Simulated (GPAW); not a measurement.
**Pb: plasmons and their dispersion**

Wanted: the plasmon energy of Pb and how it moves with q.

Program: GPAW 26.7.0. Level of theory: DFT, PBE, plane-wave PAW (GPAW data sets), scalar-relativistic, RPA, finite momentum transfer. Results are calculated unless marked as measured.

**1. Starting point**

Symmetry: Fm-3m, No. 225, cubic system. Conventional cell: a = 4.950 Å, b = 4.950 Å, c = 4.950 Å, α = 90.00°, β = 90.00°, γ = 90.00°. Nearest to Pb lie 12 Pb at 3.50 Å.

**2. Ground state**

First the ground state: is it a metal or has it a gap?

This step: DFT, PBE, plane-wave PAW (GPAW data sets), scalar-relativistic, ground state (GPAW 26.7.0).

Contents of gs.py:

```python
from ase import Atoms
from ase.dft.bandgap import bandgap
from gpaw import GPAW, PW, FermiDirac

atoms = Atoms(['Pb'],
              cell=[[0.000000000000, 2.475020000000, 2.475020000000],
                    [2.475020000000, 0.000000000000, 2.475020000000],
                    [2.475020000000, 2.475020000000, 0.000000000000]],
              scaled_positions=[[0.000000000000, 0.000000000000, 0.000000000000]],
              pbc=[True, True, True])
atoms.calc = GPAW(mode=PW(500), xc='PBE', kpts={'size': (8, 8, 8), 'gamma': True},
                  occupations=FermiDirac(0.05), maxiter=150, txt='gs.txt')
print('energy (eV)', atoms.get_potential_energy())
print('Fermi level (eV)', atoms.calc.get_fermi_level())
print('valence electrons', atoms.calc.get_number_of_electrons())
print('gap (eV)', bandgap(atoms.calc, output=None)[0])
print('direct gap (eV)', bandgap(atoms.calc, direct=True, output=None)[0])
atoms.calc.write('gs.gpw')
```

On the command line:

```console
$ OMP_NUM_THREADS=1 python gs.py
```

Numbers of over 12 decimals in the logs are rounded to 6 here.

The program printed:

```text
__  _  _
 | _ |_)|_||  |
 |__||  | ||/\| - 26.7.0

Versions:
  Python: 3.12.14
  ASE:    3.29.0
  Numpy:  2.5.5
  Scipy:  1.18.1
  Libxc:  7.0.0

Input parameters:
  mode=PW(ecut=500.0),
  kpts=MonkhorstPack(size=(8, 8, 8), gamma=True),
  maxiter=150,
  occupations=Occupations(name='fermi-dirac', width=0.05, fixmagmom=False),
  xc=XC(name='PBE')

Diagonalizing LCAO Hamiltonian
Converting LCAO to pw mode

       Pb

[...]
| band index |      eig [eV] | occ [0-2] |
|          0 |        -9.438 |     2.000 |
|          1 |        -9.438 |     2.000 |
|          2 |        -9.438 |     2.000 |
[...]
|          7 |        15.010 |     0.000 |
|          8 |        15.010 |     0.000 |

No gap
No difference between direct/indirect transitions

--- standard output ---
energy (eV) -3.815495
Fermi level (eV) 7.588121
valence electrons 14.0
gap (eV) 0.0
direct gap (eV) 0.0
[key lines of the parts left out:]
Converged in 8 steps
Free energy:      -3.816921
dipole moment: (-20.918960, -20.918960, -20.918960)  # |e|*Ang
```

Elapsed: 7 s, on 1 thread of Arm Neoverse N1, shared host; peak memory 0.13 GiB.

Numbers from this step:

| Quantity | Value |
| --- | --- |
| energy | -3.815 eV |
| Fermi energy | 7.588 eV |
| electrons | 14 |

There are states at the Fermi level within the smearing, so the occupations stay smeared.

**3. Bands for the response**

The response needs many more empty bands than the density does.

This step: DFT, PBE, plane-wave PAW (GPAW data sets), scalar-relativistic, bands at fixed density (GPAW 26.7.0).

Contents of nscf.py:

```python
from ase.dft.bandgap import bandgap
from gpaw import GPAW, FermiDirac

calc = GPAW('gs.gpw').fixed_density(kpts={'size': (15, 15, 15), 'gamma': True}, nbands=38, convergence={'bands': 32},
                                    occupations=FermiDirac(0.05), txt='nscf.txt')
print('gap (eV)', bandgap(calc, output=None)[0])
print('direct gap (eV)', bandgap(calc, direct=True, output=None)[0])
print('top band over the Fermi level (eV)', min(calc.get_eigenvalues(kpt=k)[31] for k in range(len(calc.get_ibz_k_points()))) - calc.get_fermi_level())
calc.write('full.gpw', mode='all')
```

On the command line:

```console
$ OMP_NUM_THREADS=1 python nscf.py
```

The program printed:

```text
Diagonalizing LCAO Hamiltonian
Converting LCAO to pw mode
convergence criteria:
- Maximum integral of absolute [eigenst]ate change: 4e-08 eV^2 / valence electron
maximum number of iterations: 150

SCF iterations
|iter     |      energy | eigst |  dens |
|iter:   1||             | +3.69 |       |
|iter:   2||             | +2.19 |       |
|iter:   3||             | +0.69 |       |
[...]
|iter:  14||             | -6.82 |       |
|iter:  15||             | -7.35 |       |
|iter:  16||             | -7.75c|       |
SCF steps: 16
  __  _  _
 | _ |_)|_||  |
 |__||  | ||/\| - 26.7.0

Versions:
  Python: 3.12.14
  ASE:    3.29.0
  Numpy:  2.5.5
  Scipy:  1.18.1
  Libxc:  7.0.0

Input parameters:
  mode=PW(ecut=500.0),
  convergence={'bands': 32},
  gpts=array([20, 20, 20]),
  kpts=MonkhorstPack(size=(15, 15, 15), gamma=True),
  maxiter=150,
  nbands=38,
  occupations=Occupations(name='fermi-dirac', width=0.05, fixmagmom=False),
  parallel={},
  xc=XC(name='PBE')

--- standard output ---
gap (eV) 0.0
direct gap (eV) 0.0
top band over the Fermi level (eV) 39.075023
```

Run time: 2.2 min. Hardware: 1 thread; peak memory 0.2 GiB.

**4. Loss at finite momentum**

The inverse dielectric function at finite momentum is what electrons and inelastic X-rays measure.

This step: DFT, PBE, plane-wave PAW (GPAW data sets), scalar-relativistic, RPA, finite momentum transfer (GPAW 26.7.0).

Contents of eels.py:

```python
import numpy as np
from gpaw.response.df import DielectricFunction

df = DielectricFunction('full.gpw', frequencies={'type': 'nonlinear', 'domega0': 0.03, 'omega2': 8},
                        ecut=50,
                        eta=0.15,
                        nbands=32,
                        txt='df.txt')
for i, q_c in enumerate([[0.0666666667, 0.0000000000, 0.0000000000], [0.1333333333, 0.0000000000, 0.0000000000], [0.2000000000, 0.0000000000, 0.0000000000], [0.2666666667, 0.0000000000, 0.0000000000], [0.3333333333, 0.0000000000, 0.0000000000], [0.4000000000, 0.0000000000, 0.0000000000]]):
    df.get_eels_spectrum(xc='RPA', q_c=np.array(q_c), filename=f'eels_{i}.csv')
```

On the command line:

```console
$ OMP_NUM_THREADS=1 python eels.py
```

The program printed:

```text
Using integrator: PointIntegrator
NonLinearFrequencyDescriptor(from 0.000 to 64.253 eV, 496 points)
Nonperiodic BCs:  [False False False]
Using integrator: PointIntegrator
NonLinearFrequencyDescriptor(from 0.000 to 64.253 eV, 496 points)
Nonperiodic BCs:  [False False False]
Using integrator: PointIntegrator

Calculating chi0 body with:
    Ground state adapter containing:
    Number of spins: 1
    Number of kpoints: 3375
    Number of irreducible kpoints: 120
    Number of completely occupied states: 6
    Number of partially occupied states: 9

    Linear response parametrization:
    q_c: [0.0666666667, 0.0, 0.0]
    Number of frequency points: 496
    Planewave cutoff: 50.0
    Number of bands: 32
    Number of planewaves: 24
    Broadening (eta): 0.15

Integrating chi0 body.

Symmetries of q_c:
    Direct symmetries (Uq -> q): 6
    Indirect symmetries (TUq -> q): 0
In total 6 allowed symmetries.

680 groups of equivalent kpoints. 79.851852% reduction.

Integral kind: spectral function
```

Elapsed: 3.3 min, on 1 thread; peak memory 0.2 GiB.

Read-outs, printed or worked out from the files:

```
centre of weight of the strongest loss peak in the window : 12.80 eV
```

The loss function −Im 1/ε(q,E) has structure finer than the step of the table below, so its rows give means over 2 eV, whole bins alone (the curve runs from 0 to 36 eV). Peaks (eV: height): q = 0.15 Å⁻¹ 13.3: 3.53, 20.2: 0.645; q = 0.29 Å⁻¹ 12.8: 3.76; q = 0.44 Å⁻¹ 13.4: 3.02; q = 0.59 Å⁻¹ 14.5: 2.28, 19.4: 0.717; q = 0.73 Å⁻¹ 15.7: 2.23.

The momentum lies along (-0.58, 0.58, 0.58); sum at mesh points, not converged in k. Loss function −Im 1/ε(q,E) against energy loss; means over each step:

| energy loss (eV) | q = 0.15 Å⁻¹ | q = 0.29 Å⁻¹ | q = 0.44 Å⁻¹ | q = 0.59 Å⁻¹ | q = 0.73 Å⁻¹ | q = 0.88 Å⁻¹ |
| --- | --- | --- | --- | --- | --- | --- |
| 2 | 0.0244 | 0.0289 | 0.0321 | 0.0390 | 0.0493 | 0.0606 |
| 4 | 0.0371 | 0.0451 | 0.0670 | 0.0769 | 0.0950 | 0.102 |
| 6 | 0.0757 | 0.0971 | 0.132 | 0.201 | 0.219 | 0.216 |
| 8 | 0.376 | 0.345 | 0.303 | 0.218 | 0.187 | 0.167 |
| 10 | 0.755 | 0.623 | 0.476 | 0.381 | 0.312 | 0.246 |
| 12 | 2.42 | 2.17 | 1.49 | 0.975 | 0.694 | 0.522 |
| 14 | 1.95 | 2.06 | 2.35 | 2.08 | 1.24 | 0.795 |
| 16 | 0.350 | 0.403 | 0.587 | 0.999 | 1.53 | 1.32 |
| 18 | 0.419 | 0.443 | 0.484 | 0.546 | 0.678 | 0.933 |
| 20 | 0.592 | 0.608 | 0.633 | 0.669 | 0.717 | 0.806 |
| 22 | 0.594 | 0.603 | 0.616 | 0.639 | 0.683 | 0.755 |
| 24 | 0.330 | 0.339 | 0.352 | 0.371 | 0.395 | 0.436 |
| 26 | 0.350 | 0.347 | 0.346 | 0.343 | 0.344 | 0.352 |
| 28 | 0.230 | 0.228 | 0.226 | 0.227 | 0.232 | 0.239 |
| 30 | 0.219 | 0.218 | 0.218 | 0.219 | 0.222 | 0.225 |
| 32 | 0.278 | 0.274 | 0.269 | 0.265 | 0.263 | 0.261 |
| 34 | 0.301 | 0.297 | 0.293 | 0.288 | 0.282 | 0.276 |

**5. What came out**

```yaml
centre_of_weight_of_the_strongest_loss_peak_in_the_window: 12.8 eV
```

What this shows: At q = 0.15 Å⁻¹ the loss function has distinct maxima near 13.2 eV, 20.1 eV and 26.1 eV. Loss at finite momentum: the centre of weight of the main loss peak, taken over the points above half height, moves from 12.8 eV at q = 0.15 Å⁻¹ to 16.4 eV at 0.88 Å⁻¹. Heights and fine structure depend on the k-mesh and the broadening typed. Spin-orbit coupling is left out although heavy atoms are present. The window ends at 36 eV, and stronger loss can lie above it. 

[Machine, clock and banner lines and Python warnings are left out of the logs.]

[Logs are printed without paths, hosts, clocks, repeated set-up lines and the standing remarks that a program may print on its own settings, such as how far it seeks lower states.]

[Hosts, paths, dates, database ids (printed as entryN), source tags and the programs' standing remarks are cut or masked in the printed files.]
